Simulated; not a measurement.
# HgS (Cinnabar): spin-orbit coupling beyond the local functionals

Aim: the spin-orbit change of the gap of HgS (Cinnabar).

Program: the unnamed code. Level of theory: density functionals with and without spin-orbit coupling, plane waves, PAW. Results are calculated unless marked as measured.

### Step 1. The structure

Symmetry: P3_221, No. 154, trigonal system. Conventional cell: a = 4.145 Å, b = 4.145 Å, c = 9.496 Å, α = 90.00°, β = 90.00°, γ = 120.00°. Hg has 2 S at 2.37 Å nearest. S has 2 Hg at 2.37 Å nearest. Farther neighbours and most contacts between anions are not listed.

The cell and positions come from the Crystallography Open Database and are kept as given unless a step says otherwise. Spin-orbit coupling is left out unless a step names it. The default PAW set here is soft_2. Its files were made with PBE.

### Step 2. HSE06, 6×6×2 mesh

This step: DFT, HSE06, plane waves, PAW.

File input.yaml:

```yaml
crystal:
  lattice:
    - [4.145, 0.0, 0.0]
    - [-2.0725, 3.5896752987, 0.0]
    - [0.0, 0.0, 9.496]
  atoms:
    - { symbol: Hg, position: [0.7198, 0.0, 0.6666666667] }
    - { symbol: Hg, position: [0.0, 0.7198, 0.3333333333] }
    - { symbol: Hg, position: [0.2802, 0.2802, 0.0] }
    - { symbol: S, position: [0.4889, 0.0, 0.1666666667] }
    - { symbol: S, position: [0.0, 0.4889, 0.8333333333] }
    - { symbol: S, position: [0.5111, 0.5111, 0.5] }
kpoints:
  mp_grid: { grid: [6, 6, 2] }
  band_path:
    path:
      - [0.0, 0.0, 0.0]
      - [0.5, 0.0, 0.0]
      - [0.33333333, 0.33333333, 0.0]
      - [0.0, 0.0, 0.5]
      - [0.5, 0.0, 0.5]
      - [0.33333333, 0.33333333, 0.5]
      - [0.0, 0.0, 0.3]
    npoints: 1
hamiltonian:
  xc: hse06
scf:
  occupations: { method: fixed }
  n_extra_bands: 6
output:
  eigenvalues: true
```

On the command line:

```sh
> dft run input.yaml --threads 3 --pin off --max-ram 92160MiB --backend cuda --events-out ev --progress --plain --runs-dir out --devices 1 --max-vram 13GiB
```

Numbers of over 12 decimals in the logs are rounded to 6 here.

The program printed:

```text
scf.n_extra_bands = 6 over 39 filled bands (N_el = 78.0): the run solves 45 bands
GPUs: using 1 of 1 available (devices: 1).
Engine: dft, x86_64-unknown-linux-gnu
Pseudopotentials: kind: paw
Pseudopotential: Hg, paw, valence charge 20, recommended cutoff 420 eV (normal), Hg.paw
Pseudopotential: S, paw, valence charge 6, recommended cutoff 420 eV (normal), S.paw
Functional definition: HSE06
  parameter a = 0.25
  parameter omega = 0.11/bohr
  exchange = pbe_x - a*pbe_x_sr(omega) + a*exact_x_sr(omega)
  correlation = pbe_c
davidson cushion auto → on  (no smearing: the cushion is to keep the highest requested band from converging to the state above it; pin scf.eigensolver.cushion to override)
device memory: the entry about to start is reckoned to put 2.0 GiB on a device that reports 39.3 GiB free (of which the cap on the GPU budget leaves the run 13.0 GiB)
GPU FFT provider: cuFFT
GPU libraries: cuBLAS 13.8.2, cuFFT 12.4.0, cuSOLVER 12.3.4
Crystal: 6 atoms, lattice volume = 141.293 Å³
Basis set: ecut = 420 eV, 2683 PW (Γ)
Bands: 45, of which v1, the nominal top of the filled ones, is band 39 counted from 1 (38 counted from 0)
Symmetry: 6 space group operations
Space group: P3221 (ITA 154), of the structure as read, at distance tolerance 5.2e-5 Å
k-points: 14 of 72 (time reversal used)
Non-local potential: Hg, projectors of the file, l = 0: 3, l = 1: 2, l = 2: 2, l = 3: 1
Non-local potential: S, projectors of the file, l = 0: 2, l = 1: 2, l = 2: 2
PAW form: soft (Blöchl's): semilocal exchange-correlation on the pseudo side does not see the compensation charge
PAW frozen core: Hg, regenerated for the run's functional, and the local potential with it (the file was generated under x = pbe(κ = 0.804, μ = 0.219515), c = pbe(β = 0.066725))
PAW frozen core: S, regenerated for the run's functional, and the local potential with it (the file was generated under x = pbe(κ = 0.804, μ = 0.219515), c = pbe(β = 0.066725))
PAW one-centre angular grid: Hg, 590 points (default); XC on 64 Gauss nodes
PAW one-centre angular grid: S, 110 points (default); XC on 64 Gauss nodes
Initial density: superposition of atomic densities (neutral atoms: chi_scale 0, normalization atom), corrected by the library's trained network
Initial wavefunctions: pseudopotential atomic-orbital guess
GPU buffer pool allocated for 57600 grid points (all kernels)
GPU transforms: local potential and band sums: pruned to the plane-wave sphere, on 27×27×64
Functional: x = pbe(κ = 0.804, μ = 0.219515), c = pbe(β = 0.066725), warm-up for x = pbe(κ = 0.804, μ = 0.219515) + 0.25 (exact − pbe) at short range (hse, ω = 0.207870 Å⁻¹), c = pbe(β = 0.066725); HSE06 as pw.x's `hse` composes it (authors' and Libxc's form: `xc: wpbeh`)
[...]
Frozen-core exchange: fock
SCF iter   1: F=—  HF=-44158.940278 eV  |F-HF|=—  |Δ(HF+E_count)|=         —  Δρ=6.21e-5  dr2=2.19e-6  ethr=5.67e-7  ⟨swp⟩=3.1  Hψ=1585  notcnv=0
preconditioner: auto → none  [insulator: Δε(μ)=2.305 eV  Ē_g=11.390 eV  n_scr=36 (ndim 8)  ℏωp=23.0 eV  f_vac=0.028]
iter 2 solved again at ethr=1.88e-10 eV; its pass at ethr=2.69e-9 eV (dr2=1.46e-7 eV) is discarded
SCF iter   2: F=—  HF=-44158.940277 eV  |F-HF|=—  |Δ(HF+E_count)|=   6.52e-7  Δρ=1.92e-5  dr2=2.21e-7  ethr=1.88e-10  ⟨swp⟩=2.0  Hψ=3146  notcnv=0
SCF iter   3: F=-44158.940278 eV  HF=-44158.940278 eV  |F-HF|=1.06e-8  |Δ(HF+E_count)|=   4.31e-7  Δρ=3.15e-6  dr2=1.53e-8  ethr=1.88e-10  ⟨swp⟩=4.8  Hψ=1893  notcnv=0  defer=5
SCF 3 converged in 3 iterations: F = -44158.940278 eV  dr2 = 1.53e-8
hybrid outer 2: dexx = +1.005e-6 eV, tail = 8.49e-8 eV, Δε = 1.71e-3 eV (about 5.42e-5 eV left of the loop's levels)
device memory: the entry about to start is reckoned to put 0.8 GiB on a device that reports 40.7 GiB free (of which the cap on the GPU budget leaves the run 13.0 GiB)
NSCF: frozen V_eff on 7 k-points
hybrid SCF converged: 2 outer / 9 inner (+3 warm-up), last move |dexx| = 1.00e-6 eV, tail = 8.49e-8 eV
Stability not checked: this state was not tested for a lower state beside it, because the functional holds exact exchange (a hybrid, or Hartree-Fock), whose exchange loop this test does not read (fock_operator; see scf.lower_state_search)
Free energy (F): -44158.940278 eV
Frozen-core exchange: fock
Harris-Foulkes:  -44158.940278 eV  (|F-HF|=1.06e-8)
Internal energy: -44158.940278 eV  (E = F + TS)
E sigma→0 (E₀):  -44158.940278 eV
Fermi energy:    8.254467 eV
--- Per-component energies (eV) ---
  E_band       = -1596.013990
  E_kinetic    = 2129.723726
  E_local      = -9776.519240  (includes V_loc(G=0)·N_el)
  E_nonlocal   = 310.753462
  E_hartree    = 4156.270287
  E_xc         = -760.215005
  E_vxc        = -832.206622  (∫ρ·V_xc dr)
  E_exx        = -266.936511  (= α·E_x^exact, valence–valence)
  E_paw        = -31569.623557  (= ΣΔE_a)
  E_vpaw       = -1206.435184  (= ΣTr[D̂ρ^β])
  E_aug_tail   = 0.002818  (compensation charges beyond the density's cutoff)
  E_ewald      = -8376.619933
  E_core_change = -5.776325  (= ΣΔE_core)
  E_smearing   = -0.000000  (= −TS)
  E_closure    = -0.000000  (closes the sum)
  Σ components = -44158.940278   (vs F -44158.940278, Δ=0.00e0)
--- Band table (eV; the first three rows and the last of 14) ---
  k-point 0: bands = [... 35 lower, 7.0770, 7.8744, 8.2545, 8.2545, 10.5599, 12.6222, 12.6222, 14.4373, ... 2 higher]
  k-point 1: bands = [... 35 lower, 6.9584, 8.1907, 8.2468, 8.2468, 11.6284, 11.6284, 12.1892, 14.4140, ... 2 higher]
  k-point 2: bands = [... 35 lower, 7.1725, 7.4406, 7.8550, 8.1506, 11.1828, 12.9636, 13.2084, 13.6444, ... 2 higher]
  k-point 13: bands = [... 35 lower, 6.1462, 6.1632, 6.1632, 7.7272, 12.0437, 12.8253, 12.8253, 14.2491, ... 2 higher]
```

Wall time 30 s (1 × NVIDIA H100 80GB HBM3 (shared by 6 runs) with 3 threads of AMD EPYC 7R13 (Zen 3), shared host); peak memory 1.5 GiB.

Numbers from this step:

* gap: 2.275 eV
* valence top at: k = (0.000, 0.000, 0.300)
* conduction bottom at: Γ
* least direct gap: 2.305 eV
* exact-exchange fraction: 0.25

The gap is indirect, with the least direct gap 0.03 eV higher.

### Step 3. HSE06+SOC, 6×6×2 mesh

Spin-orbit coupling can split or shift the edges; a non-collinear run measures by how much.

This step: DFT, HSE06 with spin-orbit coupling, plane waves, PAW.

input.yaml: that of step 2 with these lines changed.

```diff
@@ -28,3 +28,6 @@
   occupations: { method: fixed }
-  n_extra_bands: 6
+  n_extra_bands: 12
+magnetization:
+  noncollinear: true
+  spin_orbit: true
 output:
```

The program printed:

```text
[...]
GPUs: using 1 of 1 available (devices: 1).
[...]
non-collinear run that drives no moment, with spin-orbit: no starting moment large enough to seed its density (crystal.atoms[].spin), no starting occupations that ask for one, no magnetisation constraint and no magnetic field, so the semilocal B_xc is pinned to zero
[...]
GPU FFT provider: cuFFT
GPU libraries: cuBLAS 13.8.2, cuFFT 12.4.0, cuSOLVER 12.3.4
Crystal: 6 atoms, lattice volume = 141.293 Å³
Basis set: ecut = 420 eV, 2683 PW (Γ)
Bands: 90, of which v1, the nominal top of the filled ones, is band 78 counted from 1 (77 counted from 0)
Symmetry: 6 space group operations + 6 with time reversal
[...]
k-points: 14 of 72 (time reversal used)
Projection manifold: j_resolved (fully-relativistic pseudo-atomic orbitals)
[...]
GPU buffer pool allocated for 57600 grid points (all kernels)
[...]
SCF iter   1: F=—  HF=-44269.351540 eV  |F-HF|=—  |Δ(HF+E_count)|=         —  Δρ=3.05e-2  dr2=1.18e0  dr2_m=0.00e0 (ungated)  ethr=1.00e-1  |M|=0.00e0 ∫|m|=0.00e0 μB  |m|>n=0.0e0 m-floor=0.0e0 τ_xc=0.0e0  β_m=0.30  ⟨swp⟩=5.6  Hψ=4221  notcnv=0
[...]
SCF iter   5: F=-44269.195663 eV  HF=-44269.195667 eV  |F-HF|=3.59e-6  |Δ(HF+E_count)|=   8.89e-6  Δρ=2.75e-4  dr2=4.43e-5  dr2_m=0.00e0 (ungated)  ethr=6.50e-7  |M|=0.00e0 ∫|m|=0.00e0 μB  |m|>n=0.0e0 m-floor=0.0e0 τ_xc=0.0e0  ⟨swp⟩=3.0  Hψ=3293  notcnv=0
SCF 1 stopped early in 5 iterations: F = -44269.195663 eV  dr2 = 4.43e-5
[...]
GPU FFT provider: cuFFT
GPU libraries: cuBLAS 13.8.2, cuFFT 12.4.0, cuSOLVER 12.3.4
Projection manifold: j_resolved (fully-relativistic pseudo-atomic orbitals)
[...]
GPU buffer pool allocated for 57600 grid points (all kernels)
[...]
Frozen-core exchange: fock
SCF iter   1: F=—  HF=-44204.759941 eV  |F-HF|=—  |Δ(HF+E_count)|=         —  Δρ=7.99e-3  dr2=6.53e-2  dr2_m=0.00e0 (ungated)  ethr=5.68e-7  |M|=0.00e0 ∫|m|=0.00e0 μB  |m|>n=0.0e0 m-floor=0.0e0 τ_xc=0.0e0  β_m=0.30  ⟨swp⟩=7.0  Hψ=6550  notcnv=0
[...]
SCF iter   5: F=-44204.766514 eV  HF=-44204.766519 eV  |F-HF|=5.58e-6  |Δ(HF+E_count)|=   4.38e-4  Δρ=1.29e-4  dr2=1.73e-5  dr2_m=0.00e0 (ungated)  ethr=1.38e-7  |M|=0.00e0 ∫|m|=0.00e0 μB  |m|>n=0.0e0 m-floor=0.0e0 τ_xc=0.0e0  ⟨swp⟩=4.1  Hψ=3793  notcnv=0
SCF 2 stopped early in 5 iterations: F = -44204.766514 eV  dr2 = 1.73e-5
[...]
hybrid outer 1: dexx = +3.323e-2 eV, tail = 1.17e-4 eV
GPU FFT provider: cuFFT
GPU libraries: cuBLAS 13.8.2, cuFFT 12.4.0, cuSOLVER 12.3.4
Projection manifold: j_resolved (fully-relativistic pseudo-atomic orbitals)
GPU buffer pool allocated for 57600 grid points (all kernels)
[...]
Frozen-core exchange: fock
SCF iter   1: F=—  HF=-44204.766591 eV  |F-HF|=—  |Δ(HF+E_count)|=         —  Δρ=6.86e-5  dr2=5.96e-6  dr2_m=0.00e0 (ungated)  ethr=7.52e-7  |M|=0.00e0 ∫|m|=0.00e0 μB  |m|>n=0.0e0 m-floor=0.0e0 τ_xc=0.0e0  β_m=0.30  ⟨swp⟩=3.0  Hψ=3149  notcnv=0
[...]
SCF iter   4: F=-44204.766590 eV  HF=-44204.766590 eV  |F-HF|=5.46e-10  |Δ(HF+E_count)|=   3.42e-8  Δρ=2.26e-6  dr2=5.54e-9  dr2_m=0.00e0 (ungated)  ethr=4.85e-12 (applied; sched 2.80e-12)  |M|=0.00e0 ∫|m|=0.00e0 μB  |m|>n=0.0e0 m-floor=0.0e0 τ_xc=0.0e0  ⟨swp⟩=2.0  Hψ=5968  notcnv=0
SCF 3 converged in 4 iterations: F = -44204.766590 eV  dr2 = 5.54e-9
[...]
NSCF: frozen V_eff on 7 k-points
[...]
Magnetization: |M| = 0.0000 μB,  M = (+0.0000, +0.0000, +0.0000) μB
Absolute magnetization: 0.0000 μB (∫|m|)
  site 0: m = (+0.0000, +0.0000, +0.0000) μB, |m| = 0.0000 μB  (R = 0.98 Å)
  site 1: m = (+0.0000, +0.0000, +0.0000) μB, |m| = 0.0000 μB  (R = 0.98 Å)
  site 2: m = (+0.0000, +0.0000, +0.0000) μB, |m| = 0.0000 μB  (R = 0.98 Å)
  site 3: m = (+0.0000, +0.0000, +0.0000) μB, |m| = 0.0000 μB  (R = 0.98 Å)
  site 4: m = (+0.0000, +0.0000, +0.0000) μB, |m| = 0.0000 μB  (R = 0.98 Å)
  site 5: m = (+0.0000, +0.0000, +0.0000) μB, |m| = 0.0000 μB  (R = 0.98 Å)
Free energy (F): -44204.766591 eV
Frozen-core exchange: fock
[...]
Internal energy: -44204.766591 eV  (E = F + TS)
E sigma→0 (E₀):  -44204.766591 eV
Fermi energy:    8.282912 eV
[...]
--- Band table (eV; the first three rows and the last of 14) ---
  k-point 0: bands = [... 74 lower, 8.2708, 8.2708, 8.2765, 8.2765, 10.5851, 10.5851, 12.5507, 12.5507, ... 8 higher]
  k-point 1: bands = [... 74 lower, 8.2727, 8.2727, 8.2829, 8.2829, 11.6037, 11.6037, 11.6609, 11.6609, ... 8 higher]
  k-point 2: bands = [... 74 lower, 7.8530, 7.8839, 8.1517, 8.1784, 11.1885, 11.1917, 12.9153, 12.9474, ... 8 higher]
  k-point 13: bands = [... 74 lower, 6.2150, 6.2150, 7.7375, 7.7375, 12.0290, 12.0290, 12.7746, 12.7870, ... 8 higher]
```

It took 90 s on 1 × NVIDIA H100 80GB HBM3 (shared by 6 runs) with 3 threads; peak memory 2.5 GiB; 3.1 min of CPU time.

This step gave:

```yaml
gap: 2.269 eV
valence_top_at: k = (0.000, 0.000, 0.300)
conduction_bottom_at: Γ
least_direct_gap: 2.309 eV
exact_exchange_fraction: 0.25
```

The gap stands −0.01 eV against HSE06.

### Step 4. Together

Times are wall times on 1 × NVIDIA H100 80GB HBM3 (shared by 6 runs) with 3 threads of AMD EPYC 7R13 (Zen 3), shared host, good to a factor of about two.

```csv
level,gap (eV),with coupling (eV),change (eV),time,with coupling
HSE06,2.27,2.27,−0.01,30 s,90 s
```

### Step 5. What came out

- HSE06: 2.27 eV
- HSE06+SOC: 2.27 eV

What this shows: Spin-orbit coupling changes the gap by −0.01 eV and the least direct gap by +0.003 eV.

[Paths, hosts, dates, memory and timing lines, banners, echoed tables and standing remarks are left out of the program output.]

[Logs are printed without paths, hosts, clocks, repeated set-up lines and the standing remarks that a program may print on its own settings, such as how far it seeks lower states.]

[Runs of the session that timed out or met a known fault of the program may be left out.]

[Cells called generated may have been cut or substituted from an entry of the Crystallography Open Database or the Materials Project.]

[Hosts, paths, dates, database ids (printed as entryN), source tags and the programs' standing remarks are cut or masked in the printed files.]
